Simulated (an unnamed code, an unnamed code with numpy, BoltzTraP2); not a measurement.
# BN: deformation potentials from strained cells

Wanted: volume and shear deformation potentials of BN, with elastic constants from the same runs.

Program: the unnamed code. Level of theory: DFT PBE, scalar-relativistic, plane waves, PAW. Results are calculated unless marked as measured.

This is a report of a sequence of runs, with most program output left out.

## (1) The structure

It takes space group P6_3mc (No. 186, hexagonal). Conventional cell: a = 2.555 Å, b = 2.555 Å, c = 4.225 Å, α = 90.00°, β = 90.00°, γ = 120.00°. Nearest to B lie 4 N at 1.57 to 1.58 Å. Nearest to N lie 4 B at 1.57 to 1.58 Å. Farther neighbours and most contacts between anions are not listed.

## (2) Tight relaxation

The runs that follow take small differences, which need a base closer to rest than an ordinary relaxation gives.

Input file input.yaml:

```yaml
crystal:
  lattice:
    - [2.5545802336, 0.0, 0.0]
    - [-1.2772901168, 2.2123313783, 0.0]
    - [0.0, 0.0, 4.224514613]
  atoms:
    - { symbol: B, position: [0.6666666667, 0.3333333333, 0.9998058472] }
    - { symbol: B, position: [0.3333333333, 0.6666666667, 0.4998058472] }
    - { symbol: "N", position: [0.6666666667, 0.3333333333, 0.6251941528] }
    - { symbol: "N", position: [0.3333333333, 0.6666666667, 0.1251941528] }
kpoints:
  mp_grid: { grid: [12, 12, 6] }
hamiltonian:
  xc: pbe
scf:
  occupations: { method: fixed }
output:
  forces: true
  stress: true
  eigenvalues: true
relax:
  adjacent_minimum: "off"
  f_tol: 0.001
  max_steps: 60
  cell: { stress_tol: 0.01 }
```

Started as:

```
$ dft run input.yaml --threads 2 --pin off --max-ram 5120MiB --backend cpu --events-out ev --progress --plain --runs-dir out
```

Elapsed: 3.5 s, on 2 threads of Arm Neoverse V2, shared host; peak memory 0.29 GiB; 6.6 s of CPU time.

Little changed from the start: no atom moved by 0.005 Å and no cell edge by 0.1 %.

Numbers from this step:

```
free energy                         : -1084.4829 eV
pressure                            : -0.006257 GPa
energy per atom                     : -271.1207 eV
volume per atom                     : 5.969 Å³
VBM k                               : 0, 0, 0
CBM k                               : 0.3333, 0.3333, 0
gap on the ground-state mesh        : 5.227 eV
direct gap on the ground-state mesh : 8.245 eV
```

## (3) Curvature at the band edges

Central differences along 13 directions give the curvature at each extremum. Two step lengths are used, which the caption names.

Input file input.yaml:

```yaml
crystal:
  lattice:
    - [2.5545414622, 0.0, 0.0]
    - [-1.2772707311, 2.2122978012, 0.0]
    - [0.0, 0.0, 4.2245536798]
  atoms:
    - { symbol: B, position: [0.6666666667, 0.3333333333, 0.9998056316] }
    - { symbol: B, position: [0.3333333333, 0.6666666667, 0.4998056316] }
    - { symbol: "N", position: [0.6666666667, 0.3333333333, 0.6251943684] }
    - { symbol: "N", position: [0.3333333333, 0.6666666667, 0.1251943684] }
kpoints:
  mp_grid: { grid: [12, 12, 6] }
hamiltonian:
  xc: pbe
scf:
  occupations: { method: gaussian, width: 0.01 }
  n_extra_bands: 10
output:
  eigenvalues: true
  eigenstates:
    kpoints:
      - [0.333333333, 0.333333333, 0.0]
      - [0.336585877, 0.331707062, 0.0]
      - [0.333333333, 0.336150118, 0.0]
      - [0.333333333, 0.333333333, 0.005378869]
      - [0.335633229, 0.334175153, 0.0]
      - [0.335633229, 0.330191618, 0.0]
      - [0.335633229, 0.332183386, 0.003803435]
      - [0.335633229, 0.332183386, -0.003803435]
      [... 98 more points cut here ...]
checkpoint:
  read: start.run
  write: ck
  compress: false
  write_wavefunctions: false
  write_every: 100000
```

The job ended after 2.8 s (2 threads; peak memory 0.28 GiB; 5.2 s of CPU time).

This step gave:

| Item | Value |
| --- | --- |
| gap | 5.227 eV |
| least direct gap at the extrema | 8.345 eV |

Principal masses from central differences at 0.008 and 0.03 1/Å; none where several bands meet, where no mass tensor could be fitted or where the gap at the point is too small for a parabola. Band extrema:

```
      band  point      k1      k2  k3  valleys in the zone  degeneracy  E - E_VBM (eV)  direct gap there (eV)  m1 (m_e)  m2 (m_e)  m3 (m_e)  DOS mass of one valley (m_e)  conductivity mass (m_e)  non-parabolicity (1/eV)
conduction      K  0.3333  0.3333   0                    2           1           5.227                  10.59     0.307     0.514     0.514                         0.433                     0.42                        -
   valence      Γ       0       0   0                    1           2               0                  8.345         -         -         -                             -                        -                        -
```

The refined gap is 5.227 eV, within a few meV of the value on the ground-state mesh.

## (4) Strained cell: uniform, +0.5 %

Uniform scaling of the cell gives the volume potentials and the stiffness against it.

The cell differs from the one that the last finished run ended in (a 2.555 → 2.567 Å, b 2.555 → 2.567 Å, c 4.225 → 4.246 Å).

Input file input.yaml:

```yaml
crystal:
  lattice:
    - [2.5673141695, 0.0, 0.0]
    - [-1.2836570847, 2.2233592903, 0.0]
    - [0.0, 0.0, 4.2456764482]
  atoms:
    - { symbol: B, position: [0.6666666667, 0.3333333333, 0.9998056316] }
    - { symbol: B, position: [0.3333333333, 0.6666666667, 0.4998056316] }
    - { symbol: "N", position: [0.6666666667, 0.3333333333, 0.6251943684] }
    - { symbol: "N", position: [0.3333333333, 0.6666666667, 0.1251943684] }
kpoints:
  mp_grid: { grid: [9, 9, 4] }
hamiltonian:
  xc: pbe
scf:
  occupations: { method: gaussian, width: 0.01 }
  n_extra_bands: 8
output:
  forces: true
  stress: true
  eigenvalues: true
  eigenstates: { kpoints: [[0.333333333, 0.333333333, 0.0], [0.0, 0.0, 0.0]] }
  write_potential: true
  volumetric_format: npy
relax:
  adjacent_minimum: "off"
  f_tol: 0.002
  max_steps: 30
```

It took 2.4 s on 2 threads; peak memory 0.27 GiB; 4.4 s of CPU time.

No atom moved by 0.005 Å in the relaxation.

A gap read on the k-mesh alone can miss the band edges.

From the run's Fermi level; bands 1 to 8 are filled. Levels at the listed points:

```
    k1      k2  k3  band 6 (eV)  band 7 (eV)  band 8 (eV)  band 9 (eV)  band 10 (eV)  band 11 (eV)
0.3333  0.3333   0       -7.919       -7.915       -7.915        2.629         10.55         10.55
     0       0   0       -2.875       -2.629       -2.629        5.659         5.659         5.836
```

The pressure is -5.40 GPa.

## (5) Strained cell: uniform, -0.5 %

The opposite sign, so that central differences cancel the even orders.

The cell differs from the one that the last finished run ended in (a 2.567 → 2.542 Å, b 2.567 → 2.542 Å, c 4.246 → 4.203 Å).

Edit input.yaml of step 4 so:

```diff
@@ -2,5 +2,5 @@
   lattice:
-    - [2.5673141695, 0.0, 0.0]
-    - [-1.2836570847, 2.2233592903, 0.0]
-    - [0.0, 0.0, 4.2456764482]
+    - [2.5417687548, 0.0, 0.0]
+    - [-1.2708843774, 2.2012363122, 0.0]
+    - [0.0, 0.0, 4.2034309114]
   atoms:
```

Run time: 2.3 s. Hardware: 2 threads; peak memory 0.27 GiB; 4 s of CPU time.

Hardly anything moved in the relaxation; the energy changed by under 0.2 meV an atom.

From the run's Fermi level; bands 1 to 8 are filled. Levels at the listed points:

```
    k1      k2  k3  band 6 (eV)  band 7 (eV)  band 8 (eV)  band 9 (eV)  band 10 (eV)  band 11 (eV)
0.3333  0.3333   0       -8.063       -8.044       -8.044        2.599         10.95         10.95
     0       0   0       -2.871       -2.599       -2.599        5.805         5.805          6.05
```

The pressure is 5.73 GPa.

## (6) Strained cell: along x, +0.5 %

A stretch along x gives the potentials and stresses for that axis.

The cell differs from the one that the last finished run ended in (a 2.542 → 2.567 Å, b 2.542 → 2.558 Å, c 4.203 → 4.225 Å).

Edit input.yaml of step 5 so:

```diff
@@ -2,5 +2,5 @@
   lattice:
-    - [2.5417687548, 0.0, 0.0]
-    - [-1.2708843774, 2.2012363122, 0.0]
-    - [0.0, 0.0, 4.2034309114]
+    - [2.5673141695, 0.0, 0.0]
+    - [-1.2836570847, 2.2122978012, 0.0]
+    - [0.0, 0.0, 4.2245536798]
   atoms:
```

It took 4.5 s on 2 threads; peak memory 0.3 GiB; 8.6 s of CPU time.

Hardly anything moved in the relaxation; the energy changed by under 0.2 meV an atom.

From the run's Fermi level; bands 1 to 8 are filled. Levels at the listed points:

```
    k1      k2  k3  band 6 (eV)  band 7 (eV)  band 8 (eV)  band 9 (eV)  band 10 (eV)  band 11 (eV)
0.3333  0.3333   0       -7.992       -7.961       -7.956        2.615         10.72         10.74
     0       0   0       -2.879       -2.649       -2.615        5.634         5.701         5.976
```

## (7) Strained cell: along x, -0.5 %

The same strain reversed: the difference of the two runs gives the linear term.

The cell differs from the one that the last finished run ended in (a 2.567 → 2.542 Å, b 2.558 → 2.551 Å, γ 120.1 → 119.9°).

Edit input.yaml of step 6 so:

```diff
@@ -2,4 +2,4 @@
   lattice:
-    - [2.5673141695, 0.0, 0.0]
-    - [-1.2836570847, 2.2122978012, 0.0]
+    - [2.5417687548, 0.0, 0.0]
+    - [-1.2708843774, 2.2122978012, 0.0]
     - [0.0, 0.0, 4.2245536798]
```

Wall time 4 s (2 threads); peak memory 0.31 GiB; 7.5 s of CPU time.

No atom moved by 0.005 Å in the relaxation.

From the run's Fermi level; bands 1 to 8 are filled. Levels at the listed points:

```
    k1      k2  k3  band 6 (eV)  band 7 (eV)  band 8 (eV)  band 9 (eV)  band 10 (eV)  band 11 (eV)
0.3333  0.3333   0       -8.042       -8.015       -7.984        2.595         10.74         10.76
     0       0   0       -2.887       -2.632       -2.595         5.73         5.812         5.893
```

## (8) Strained cell: along z, +0.5 %

A stretch along z gives the potentials and stresses for that axis.

The cell differs from the one that the last finished run ended in (a 2.542 → 2.555 Å, c 4.225 → 4.246 Å; other edges change by under 0.2 %).

Edit input.yaml of step 7 so:

```diff
@@ -2,5 +2,5 @@
   lattice:
-    - [2.5417687548, 0.0, 0.0]
-    - [-1.2708843774, 2.2122978012, 0.0]
-    - [0.0, 0.0, 4.2245536798]
+    - [2.5545414622, 0.0, 0.0]
+    - [-1.2772707311, 2.2122978012, 0.0]
+    - [0.0, 0.0, 4.2456764482]
   atoms:
```

Run time: 2.2 s. Hardware: 2 threads; peak memory 0.27 GiB.

From the run's Fermi level; bands 1 to 8 are filled. Levels at the listed points:

```
    k1      k2  k3  band 6 (eV)  band 7 (eV)  band 8 (eV)  band 9 (eV)  band 10 (eV)  band 11 (eV)
0.3333  0.3333   0       -8.004       -7.936       -7.936        2.611         10.57         10.57
     0       0   0       -2.882       -2.611       -2.611        5.753         5.761         5.761
```

## (9) Strained cell: along z, -0.5 %

The cell differs from the one that the last finished run ended in (c 4.246 → 4.203 Å).

Edit input.yaml of step 8 so:

```diff
@@ -4,3 +4,3 @@
     - [-1.2772707311, 2.2122978012, 0.0]
-    - [0.0, 0.0, 4.2456764482]
+    - [0.0, 0.0, 4.2034309114]
   atoms:
```

Elapsed: 1.5 s, on 2 threads; peak memory 0.27 GiB.

From the run's Fermi level; bands 1 to 8 are filled. Levels at the listed points:

```
    k1      k2  k3  band 6 (eV)  band 7 (eV)  band 8 (eV)  band 9 (eV)  band 10 (eV)  band 11 (eV)
0.3333  0.3333   0       -8.022       -8.022       -7.977        2.619         10.92         10.92
     0       0   0       -2.865       -2.619       -2.619        5.702         5.702         6.133
```

## (10) Deformation potentials

Levels of different cells share no zero. Differences between bands need none; single edges are taken against the potential at the nuclei.

This step: DFT PBE, scalar-relativistic, plane waves, PAW (unnamed code with numpy post-processing).

Numbers from this step:

```
conduction volume potential             : 3.105 eV, from the electrostatic potential at the nuclei
valence volume potential                : 1.142 eV, from the electrostatic potential at the nuclei
longitudinal constants                  : 921.5, 921.5, 1008 GPa, along x, y and z of the run's Cartesian frame, ions relaxed
modulus for uniform scaling (Voigt)     : 371.1 GPa
bulk modulus                            : 371.1 GPa
volume deformation potential of the gap : 1.963 eV, dE_gap/dlnV
pressure coefficient of the gap         : -5.3 meV/GPa
```

Central differences at +-0.005; hydro per unit volume strain; mean over a degenerate set; potential at the nuclei: smooth potential under a Gaussian of 0.2 Å, mean over atoms; neither reference gives absolute potentials. Deformation, by row:

```
strain        band  point  kx (Å⁻¹)  ky (Å⁻¹)  kz (Å⁻¹)  dE/d(strain), from the electrostatic potential at the nuclei (eV)  the same from the deepest semicore band (eV)  lowest branch less the mean (eV)  highest branch less the mean (eV)
 hydro  conduction      K     -1.64         0         0                                                              3.105                                             -                                 -                                  -
 hydro     valence      Γ         0         0         0                                                              1.142                                             -                                 0                                  0
    xx  conduction      K     -1.64         0         0                                                              4.477                                             -                                 -                                  -
    xx     valence      Γ         0         0         0                                                               0.67                                             -                            -3.618                              3.618
    zz  conduction      K     -1.64         0         0                                                              0.389                                             -                                 -                                  -
    zz     valence      Γ         0         0         0                                                               2.07                                             -                                 0                                  0
```

One per cent more volume, by uniform scaling, moves the gap of 5.23 eV by +20 meV.

## (11) Outcome

| Item | Value |
| --- | --- |
| conduction volume potential | 3.105 eV, from the electrostatic potential at the nuclei |
| valence volume potential | 1.142 eV, from the electrostatic potential at the nuclei |
| longitudinal constants | 921.5, 921.5, 1008 GPa, along x, y and z of the run's Cartesian frame, ions relaxed |
| modulus for uniform scaling (Voigt) | 371.1 GPa |
| bulk modulus | 371.1 GPa |
| volume deformation potential of the gap | 1.963 eV, dE_gap/dlnV |
| pressure coefficient of the gap | -5.3 meV/GPa |

The gap changes by 1.96 eV per unit of uniform volume strain, and by -5 meV per GPa of hydrostatic pressure. Uniform shrinking of the cell narrows the gap. Differences between bands need no reference. Shifts of a single edge depend on the reference, and the one used here is not absolute.

[Launcher and loader lines and one remark on files are left out of these logs.]

[Logs are printed without paths, hosts, clocks, repeated set-up lines and the standing remarks that a program may print on its own settings, such as how far it seeks lower states.]

[Hosts, paths, dates, database ids (printed as entryN), source tags and the programs' standing remarks are cut or masked in the printed files.]
